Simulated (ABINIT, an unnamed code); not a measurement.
## Ba2H6Ru (Fm-3m): one start, several treatments of the self-energy

Aim: compare treatments of exchange, screening and correlation for the gap of Ba2H6Ru (Fm-3m).

Calculated with ABINIT 10.8.3; LDA and many-body steps on it, plane waves.

## (1) Starting point

It takes space group Fm-3m (No. 225, cubic). The conventional cell has a = 8.067 Å, b = 8.067 Å, c = 8.067 Å, α = 90.00°, β = 90.00°, γ = 90.00°. Nearest to Ba lie 12 H at 2.87 Å. H has 1 Ru at 1.73 Å and 4 H at 2.44 Å and 4 Ba at 2.87 Å nearest. Ru has 6 H at 1.73 Å nearest. Farther neighbours are not listed.

As a file:

```cif
data_structure
_symmetry_space_group_name_H-M 'Fm-3m'
_symmetry_Int_Tables_number 225
_cell_length_a 8.0673
_cell_length_b 8.0673
_cell_length_c 8.0673
_cell_angle_alpha 90.000
_cell_angle_beta 90.000
_cell_angle_gamma 90.000
_cell_volume 525.03
loop_
_atom_site_label
_atom_site_type_symbol
_atom_site_symmetry_multiplicity
_atom_site_Wyckoff_symbol
_atom_site_fract_x
_atom_site_fract_y
_atom_site_fract_z
_atom_site_occupancy
Ba1 Ba 8 c 0.25000 0.25000 0.75000 1
H1 H 24 e 0.00000 0.00000 0.78577 1
Ru1 Ru 4 a 0.00000 0.00000 0.00000 1
```

The cell and positions are those that the Materials Project relaxed with its own functionals (PBE, PBE+U or r2SCAN), kept fixed. Spin-orbit coupling is left out unless a step names it.

## (2) Empty states on the mesh, 2×2×2 mesh, 256 bands

This step: ABINIT 10.8.3; DFT, LDA, plane waves, norm-conserving pseudopotentials.

The sums over transitions need many empty states on a uniform mesh; this step solves for them.

Input file run.abi:

```
acell 3*1.0 Angstrom
rprim 
  -0.000000000000 4.033653720000 4.033653720000
  4.033653720000 0.000000000000 4.033653720000
  4.033653720000 4.033653720000 0.000000000000
ntypat 3
znucl 56 1 44
natom 9
typat 1 1 2 2 2 2 2 2 3
xred 
  0.750000000000 0.750000000000 0.750000000000
  0.250000000000 0.250000000000 0.250000000000
  0.785767060000 0.785767060000 0.214232940000
  0.214232940000 0.785767060000 0.214232940000
  0.785767060000 0.214232940000 0.214232940000
  0.214232940000 0.214232940000 0.785767060000
  0.785767060000 0.214232940000 0.785767060000
  0.214232940000 0.785767060000 0.785767060000
  0.000000000000 0.000000000000 0.000000000000
pp_dirpath "pseudos"
pseudos "Ba.upf, H.upf, Ru.upf"
ecut 40
ngkpt 2 2 2
nshiftk 1
shiftk 0 0 0
kptopt 1
chksymbreak 0
iscf -2
irdden 1
istwfk *1
nband 256
nbdbuf 22
tolwfr 1e-09
nstep 60
prtvol 0
indata_prefix "in"
outdata_prefix "out"
tmpdata_prefix "tmp"
```

Launch:

```console
$ OMP_NUM_THREADS=1 mpirun -n 3 abinit run.abi > log
```

Numbers of over 12 decimals in the logs are rounded to 6 here.

The program printed:

```text
.Version 10.8.3 of ABINIT. v10.8.2 released Aug 2026.

 Symmetries : space group Fm -3 m (#225); Bravais cF (face-center cubic)
[... echo of the input left out ...]
== DATASET  1 ==================================================================
-   mpi_nproc: 3, omp_nthreads: 1 (-1 if OMP is not activated)

--- !DatasetInfo
iteration_state: {dtset: 1, }
dimensions: {natom: 9, nkpt: 3, mband: 256, nsppol: 1, nspinor: 1, nspden: 1, mpw: 10777, }
cutoff_energies: {ecut:  40.0, pawecutdg:  -1.0, }
[...]
2.88775    2.88776    2.88777    2.90301    2.90303    2.90325    2.90466    2.90473
   2.90485    2.92077    2.92101    2.92125    2.92636    2.93044    2.93448    2.93884
 prteigrs : prtvol=0 or 1, do not print more k-points.

== END DATASET(S) ==============================================================
================================================================================

 -outvars: echo values of variables after computation  --------
            nband         256
             nkpt           3
          spgroup         225
 [... the other variables as echoed above ...]

 Calculation completed.
```

Wall time 2.1 min (3 MPI ranks of Intel Xeon 6975P-C (Granite Rapids), shared host); peak memory 0.41 GiB; 6.3 min of CPU time.

This step gave:

- gap: 1.676 eV
- k of the valence top: 0, 0, 0
- k of the conduction bottom: 0.5, 0.5, 0
- least direct gap: 1.908 eV
- k points computed: 3
- lowest point of the top converged band, above the valence top: 71.2802 eV

On this mesh the gap is 1.676 eV.

The density comes from a self-consistent run that is not shown.

## (3) Screening, 2×2×2 mesh, 107 bands, screening to 114.3 eV

The RPA dielectric matrix is built and inverted for each q.

This step: RPA screening on LDA, plane waves, norm-conserving pseudopotentials.

run.abi: that of step 2 with these lines changed.

```diff
@@ -27,10 +27,11 @@
 chksymbreak 0
-iscf -2
-irdden 1
 istwfk *1
-nband 256
-nbdbuf 22
-tolwfr 1e-09
-nstep 60
-prtvol 0
+occopt 1
+irdwfk 1
+optdriver 3
+nband 107
+ecuteps 4.2
+inclvkb 2
+awtr 1
+symchi 1
 indata_prefix "in"
```

Launch:

```console
$ OMP_NUM_THREADS=1 mpirun -n 4 abinit run.abi > log
```

The program printed:

```text
.Version 10.8.3 of ABINIT. v10.8.2 released Aug 2026.

 Symmetries : space group Fm -3 m (#225); Bravais cF (face-center cubic)
[... echo of the input left out ...]
== DATASET  1 ==================================================================
-   mpi_nproc: 4, omp_nthreads: 1 (-1 if OMP is not activated)

--- !DatasetInfo
iteration_state: {dtset: 1, }
dimensions: {natom: 9, nkpt: 3, mband: 107, nsppol: 1, nspinor: 1, nspden: 1, mpw: 10777, }
cutoff_energies: {ecut:  40.0, pawecutdg:  -1.0, }
electrons: {nelect:   4.20000000E+01, charge:   0.00000000E+00, occopt:   1.00000000E+00, tsmear:   1.00000000E-02, }

 SCREENING: Calculation of the susceptibility and dielectric matrices

 Based on a program developped by R.W. Godby, V. Olevano, G. Onida, and L. Reining.
 Incorporated in ABINIT by V. Olevano, G.-M. Rignanese, and M. Torrent.
.Using double precision arithmetic ; gwpc =  8

[... cell and pseudopotentials left out ...]
--------------------------------------------------------------------------------

 ==== K-mesh for the wavefunctions ====
 Number of points in the irreducible wedge :     3
[... list of points left out ...]
 Together with 48 symmetry operations and time-reversal symmetry
 yields     8 points in the full Brillouin Zone.

 ==== Q-mesh for the screening function ====
 Number of points in the irreducible wedge :     3
[... list of points left out ...]
 Together with 48 symmetry operations and time-reversal symmetry
 yields     8 points in the full Brillouin Zone.

 setmesh: FFT mesh size selected  =    45x   45x   45
          total number of points  =        91125

 vcoul_init : cutoff-mode = AUXILIARY_FUNCTION
 q-points for optical limit:   1
     1)      0.000010    0.000020    0.000030

- screening: taking advantage of time-reversal symmetry
- Maximum band index for partially occupied states nbvw = 21
- Remaining bands to be divided among processors   nbcw = 86
- Number of bands treated by each node ~21

 Number of electrons calculated from density =   42.0000; Expected =   42.0000
 average of density, n =  0.047416
 r_s =    1.7139
 omega_plasma =   21.0048 [eV]

 calculating chi0 at frequencies [eV] :
  1    0.000000E+00    0.000000E+00
  2    0.000000E+00    2.100482E+01

--------------------------------------------------------------------------------
  q-point number  1        q = ( 0.000000, 0.000000, 0.000000) [r.l.u.]
--------------------------------------------------------------------------------
[... chi0 elements left out ...]
 For q-point:  0.000010 0.000020 0.000030
  dielectric constant =   4.6590
  dielectric constant without local fields =   5.7115

  Average fulfillment of the sum rule on Im[epsilon] for q-point    1 :     65.27  [%]
[... wings left out ...]
  q-point number  2        q = ( 0.500000, 0.000000, 0.000000) [r.l.u.]
--------------------------------------------------------------------------------
[... chi0 elements left out ...]
  Average fulfillment of the sum rule on Im[epsilon] for q-point    2 :     72.96  [%]

 [... 1 further q-points ...]
```

It took 19 s on 4 MPI ranks; peak memory 1.6 GiB.

This step gave:

| Quantity | Value |
| --- | --- |
| ε∞ with local fields, on this mesh, along the program's q direction | 4.659 |
| the same without local fields | 5.712 |
| plasma frequency | 21.00 eV |
| plane waves in the screening matrix | 339 |

Local fields lower ε∞ by 18 %. On a Γ-centred mesh this coarse the value itself is usually too large, while a short band sum pulls it down.

## (4) G0W0, Godby-Needs plasmon pole

The self-energy is evaluated for the states that the input lists, and the levels follow from it, in one-shot runs by the linearised quasiparticle equation.

This step: G0W0 on LDA, plane waves, norm-conserving pseudopotentials.

run.abi: that of step 3 with these lines changed.

```diff
@@ -30,8 +30,17 @@
 irdwfk 1
-optdriver 3
+optdriver 4
 nband 107
+gwcalctyp 0
+ecutsigx 40
+symsigma 1
+nkptgw 2
+kptgw 
+  0.0000000000 0.0000000000 0.0000000000
+  0.5000000000 0.5000000000 0.0000000000
+bdgw 
+  19 23
+  20 23
 ecuteps 4.2
-inclvkb 2
-awtr 1
-symchi 1
+irdscr 1
+ppmodel 1
 indata_prefix "in"
```

The program printed:

```text
.Version 10.8.3 of ABINIT. v10.8.2 released Aug 2026.

 Symmetries : space group Fm -3 m (#225); Bravais cF (face-center cubic)
[... echo of the input left out ...]
== DATASET  1 ==================================================================
-   mpi_nproc: 4, omp_nthreads: 1 (-1 if OMP is not activated)

--- !DatasetInfo
iteration_state: {dtset: 1, }
dimensions: {natom: 9, nkpt: 3, mband: 107, nsppol: 1, nspinor: 1, nspden: 1, mpw: 10777, }
cutoff_energies: {ecut:  40.0, pawecutdg:  -1.0, }
electrons: {nelect:   4.20000000E+01, charge:   0.00000000E+00, occopt:   1.00000000E+00, tsmear:   1.00000000E-02, }

 SIGMA: Calculation of the GW corrections

 Based on a program developped by R.W. Godby, V. Olevano, G. Onida, and L. Reining.
 Incorporated in ABINIT by V. Olevano, G.-M. Rignanese, and M. Torrent.
.Using double precision arithmetic ; gwpc =  8

[... cell and pseudopotentials left out ...]
--------------------------------------------------------------------------------

 ==== K-mesh for the wavefunctions ====
 Number of points in the irreducible wedge :     3
[... list of points left out ...]
 Together with 48 symmetry operations and time-reversal symmetry
 yields     8 points in the full Brillouin Zone.

 ==== Q-mesh for screening function ====
 Number of points in the irreducible wedge :     3
[... list of points left out ...]
 Together with 48 symmetry operations and time-reversal symmetry
 yields     8 points in the full Brillouin Zone.

 vcoul_init : cutoff-mode = AUXILIARY_FUNCTION
 q-points for optical limit:   1
     1)      0.000010    0.000020    0.000030
 setmesh: FFT mesh size selected  =    64x   64x   64
          total number of points  =       262144

 Number of electrons calculated from density =   42.0000; Expected =   42.0000
 average of density, n =  0.047416
 r_s =    1.7139
 omega_plasma =   21.0048 [eV]

 === KS Band Gaps ===
  >>>> For spin  1
   Minimum direct gap =   1.9080 [eV], located at k-point      :   0.5000  0.5000  0.0000
   Fundamental gap    =   1.6761 [eV], Top of valence bands at :   0.0000  0.0000  0.0000
                                       Bottom of conduction at :   0.5000  0.5000  0.0000
 SIGMA fundamental parameters:
 PLASMON POLE MODEL  1
 number of plane-waves for SigmaX                10777
 number of plane-waves for SigmaC and W            339
 number of plane-waves for wavefunctions         10777
 number of bands                                   107
 number of independent spin polarizations            1
 number of spinorial components                      1
 number of k-points in IBZ                           3
 number of q-points in IBZ                           3
 number of symmetry operations                      48
 number of k-points in BZ                            8
 number of q-points in BZ                            8
 number of frequencies for dSigma/dE                 9
 frequency step for dSigma/dE [eV]                0.25
 number of omega for Sigma on real axis              0
 max omega for Sigma on real axis  [eV]           0.00
 zcut for avoiding poles [eV]                     0.10

 EPSILON^-1 parameters (SCR file):
 dimension of the eps^-1 matrix on file            339
 dimension of the eps^-1 matrix used               339
 number of plane-waves for wavefunctions         10777
 number of bands                                   107
 number of q-points in IBZ                           3
 number of frequencies                               2
 number of real frequencies                          1
 number of imag frequencies                          1

 matrix elements of self-energy operator (all in [eV])

 Perturbative Calculation

--- !SelfEnergy_ee
iteration_state: {dtset: 1, }
kpoint     : [   0.000,    0.000,    0.000, ]
spin       : 1
KS_gap     :    2.653
QP_gap     :    3.714
Delta_QP_KS:    1.061
data: !SigmaeeData |
     Band     E0 <VxcDFT>   SigX SigC(E0)      Z dSigC/dE  Sig(E)    E-E0       E
       19   4.457 -18.832 -22.132   3.907   0.769  -0.301 -18.365   0.467   4.923
       20   4.457 -18.832 -22.132   3.907   0.769  -0.301 -18.365   0.467   4.923
       21   4.457 -18.832 -22.132   3.907   0.769  -0.301 -18.365   0.467   4.923
       22   7.109 -13.033  -7.764  -3.397   0.816  -0.226 -11.505   1.528   8.637
       23   7.109 -13.033  -7.764  -3.397   0.816  -0.226 -11.505   1.528   8.637

--- !SelfEnergy_ee
iteration_state: {dtset: 1, }
kpoint     : [   0.500,    0.500,    0.000, ]
spin       : 1
KS_gap     :    1.908
QP_gap     :    2.805
Delta_QP_KS:    0.897
data: !SigmaeeData |
     Band     E0 <VxcDFT>   SigX SigC(E0)      Z dSigC/dE  Sig(E)    E-E0       E
       20   4.225 -18.135 -21.382   3.800   0.770  -0.299 -17.709   0.425   4.650
       21   4.225 -18.135 -21.382   3.800   0.770  -0.299 -17.709   0.425   4.650
       22   6.133 -12.695  -8.180  -2.901   0.819  -0.221 -11.372   1.323   7.455
       23   6.782  -9.396  -4.515  -3.443   0.835  -0.198  -8.195   1.201   7.983

== END DATASET(S) ==============================================================
================================================================================

 -outvars: echo values of variables after computation  --------
           etotal      0.0000000000E+00
            nband         107
             nkpt           3
          spgroup         225
 [... the other variables as echoed above ...]

 Calculation completed.
```

The job ended after 7.4 s (4 MPI ranks; peak memory 1.3 GiB; 29 s of CPU time).

Numbers from this step:

```
G0W0 gap on the points computed              : 2.532 eV
starting gap on the mesh                     : 1.676 eV
k of the valence top                         : 0, 0, 0
k of the conduction bottom                   : 0.5, 0.5, 0
Z at the valence top                         : 0.769
Z at the conduction bottom                   : 0.819
least direct G0W0 gap on the computed points : 2.805 eV
```

The gap on the mesh goes from 1.68 eV to 2.53 eV, a correction of +0.86 eV.

## (5) G0W0, Engel-Farid plasmon pole

run.abi: that of step 4 with these lines changed.

```diff
@@ -44,3 +44,3 @@
 irdscr 1
-ppmodel 1
+ppmodel 4
 indata_prefix "in"
```

The program printed:

```text
.Version 10.8.3 of ABINIT. v10.8.2 released Aug 2026.

 Symmetries : space group Fm -3 m (#225); Bravais cF (face-center cubic)
[... echo of the input left out ...]
== DATASET  1 ==================================================================
-   mpi_nproc: 4, omp_nthreads: 1 (-1 if OMP is not activated)

--- !DatasetInfo
iteration_state: {dtset: 1, }
dimensions: {natom: 9, nkpt: 3, mband: 107, nsppol: 1, nspinor: 1, nspden: 1, mpw: 10777, }
cutoff_energies: {ecut:  40.0, pawecutdg:  -1.0, }
electrons: {nelect:   4.20000000E+01, charge:   0.00000000E+00, occopt:   1.00000000E+00, tsmear:   1.00000000E-02, }

 SIGMA: Calculation of the GW corrections

 Based on a program developped by R.W. Godby, V. Olevano, G. Onida, and L. Reining.
 Incorporated in ABINIT by V. Olevano, G.-M. Rignanese, and M. Torrent.
.Using double precision arithmetic ; gwpc =  8

[... cell and pseudopotentials left out ...]
--------------------------------------------------------------------------------

 ==== K-mesh for the wavefunctions ====
 Number of points in the irreducible wedge :     3
[... list of points left out ...]
 Together with 48 symmetry operations and time-reversal symmetry
 yields     8 points in the full Brillouin Zone.

 ==== Q-mesh for screening function ====
 Number of points in the irreducible wedge :     3
[... list of points left out ...]
 Together with 48 symmetry operations and time-reversal symmetry
 yields     8 points in the full Brillouin Zone.

 vcoul_init : cutoff-mode = AUXILIARY_FUNCTION
 q-points for optical limit:   1
     1)      0.000010    0.000020    0.000030
 setmesh: FFT mesh size selected  =    64x   64x   64
          total number of points  =       262144

 Number of electrons calculated from density =   42.0000; Expected =   42.0000
[...]
number of omega for Sigma on real axis              0
 max omega for Sigma on real axis  [eV]           0.00
 zcut for avoiding poles [eV]                     0.10

 EPSILON^-1 parameters (SCR file):
 dimension of the eps^-1 matrix on file            339
 dimension of the eps^-1 matrix used               339
 number of plane-waves for wavefunctions         10777
 number of bands                                   107
 number of q-points in IBZ                           3
 number of frequencies                               2
 number of real frequencies                          1
 number of imag frequencies                          1

 matrix elements of self-energy operator (all in [eV])

 Perturbative Calculation

--- !SelfEnergy_ee
iteration_state: {dtset: 1, }
kpoint     : [   0.000,    0.000,    0.000, ]
spin       : 1
KS_gap     :    2.653
QP_gap     :    3.708
Delta_QP_KS:    1.055
data: !SigmaeeData |
     Band     E0 <VxcDFT>   SigX SigC(E0)      Z dSigC/dE  Sig(E)    E-E0       E
       19   4.457 -18.832 -22.132   3.914   0.786  -0.272 -18.349   0.483   4.939
       20   4.457 -18.832 -22.132   3.914   0.786  -0.272 -18.349   0.483   4.939
       21   4.457 -18.832 -22.132   3.914   0.786  -0.272 -18.349   0.483   4.939
[...]
--- !SelfEnergy_ee
iteration_state: {dtset: 1, }
kpoint     : [   0.500,    0.500,    0.000, ]
spin       : 1
KS_gap     :    1.908
QP_gap     :    2.830
Delta_QP_KS:    0.922
data: !SigmaeeData |
     Band     E0 <VxcDFT>   SigX SigC(E0)      Z dSigC/dE  Sig(E)    E-E0       E
[...]
22   6.133 -12.695  -8.180  -2.890   0.828  -0.208 -11.349   1.346   7.479
       23   6.782  -9.396  -4.515  -3.528   0.840  -0.190  -8.259   1.137   7.919

== END DATASET(S) ==============================================================
================================================================================

 -outvars: echo values of variables after computation  --------
           etotal      0.0000000000E+00
            nband         107
             nkpt           3
          spgroup         225
 [... the other variables as echoed above ...]

 Calculation completed.
```

Elapsed: 5.9 s, on 4 MPI ranks; peak memory 1.1 GiB; 23 s of CPU time.

Numbers from this step:

| Property | Result |
| --- | --- |
| G0W0 gap on the points computed | 2.54 eV |
| starting gap on the mesh | 1.676 eV |
| k of the valence top | 0, 0, 0 |
| k of the conduction bottom | 0.5, 0.5, 0 |
| Z at the valence top | 0.786 |
| Z at the conduction bottom | 0.828 |
| least direct G0W0 gap on the computed points | 2.83 eV |

Against G0W0 in ABINIT (2×2×2 mesh, 107 bands, screening to 114.3 eV, Godby-Needs plasmon pole), the gap moves by +0.008 eV.

## (6) G0W0, Hybertsen-Louie plasmon pole

run.abi: that of step 5 with these lines changed.

```diff
@@ -44,3 +44,3 @@
 irdscr 1
-ppmodel 4
+ppmodel 2
 indata_prefix "in"
```

The program printed:

```text
.Version 10.8.3 of ABINIT. v10.8.2 released Aug 2026.

 Symmetries : space group Fm -3 m (#225); Bravais cF (face-center cubic)
[... echo of the input left out ...]
== DATASET  1 ==================================================================
-   mpi_nproc: 4, omp_nthreads: 1 (-1 if OMP is not activated)

--- !DatasetInfo
iteration_state: {dtset: 1, }
dimensions: {natom: 9, nkpt: 3, mband: 107, nsppol: 1, nspinor: 1, nspden: 1, mpw: 10777, }
cutoff_energies: {ecut:  40.0, pawecutdg:  -1.0, }
[...]
Band     E0 <VxcDFT>   SigX SigC(E0)      Z dSigC/dE  Sig(E)    E-E0       E
[...]
22   6.133 -12.695  -8.180  -2.952   0.856  -0.168 -11.356   1.339   7.472
       23   6.782  -9.396  -4.515  -3.791   0.861  -0.161  -8.457   0.939   7.721

== END DATASET(S) ==============================================================
================================================================================

 -outvars: echo values of variables after computation  --------
           etotal      0.0000000000E+00
            nband         107
             nkpt           3
          spgroup         225
 [... the other variables as echoed above ...]

 Calculation completed.
```

It took 7.4 s on 4 MPI ranks; peak memory 1.3 GiB; 29 s of CPU time.

Numbers from this step:

| Item | Value |
| --- | --- |
| G0W0 gap on the points computed | 2.699 eV |
| starting gap on the mesh | 1.676 eV |
| k of the valence top | 0, 0, 0 |
| k of the conduction bottom | 0.5, 0.5, 0 |
| least direct G0W0 gap on the computed points | 3.002 eV |

Against G0W0 in ABINIT (2×2×2 mesh, 107 bands, screening to 114.3 eV, Godby-Needs plasmon pole), the gap moves by +0.167 eV.

[end of part 1 of 2]

[Paths, hosts, dates, memory and timing lines, banners, echoed tables and standing remarks are left out of the program output.]

[Logs are printed without paths, hosts, clocks, repeated set-up lines and the standing remarks that a program may print on its own settings, such as how far it seeks lower states.]

[Runs of the session that timed out or met a known fault of the program may be left out.]

[Hosts, paths, dates, database ids (printed as entryN), source tags and the programs' standing remarks are cut or masked in the printed files.]

[G0W0 gaps are taken among the corrected bands and points alone; a level outside them can change the order at an edge.]

[Where the unnamed code stands beside ABINIT at settings called matched, ABINIT's density can come from a denser mesh and the files from another edition; pairs whose starting gaps differed by over 0.03 eV were left out, so agreement reads better than it is.]
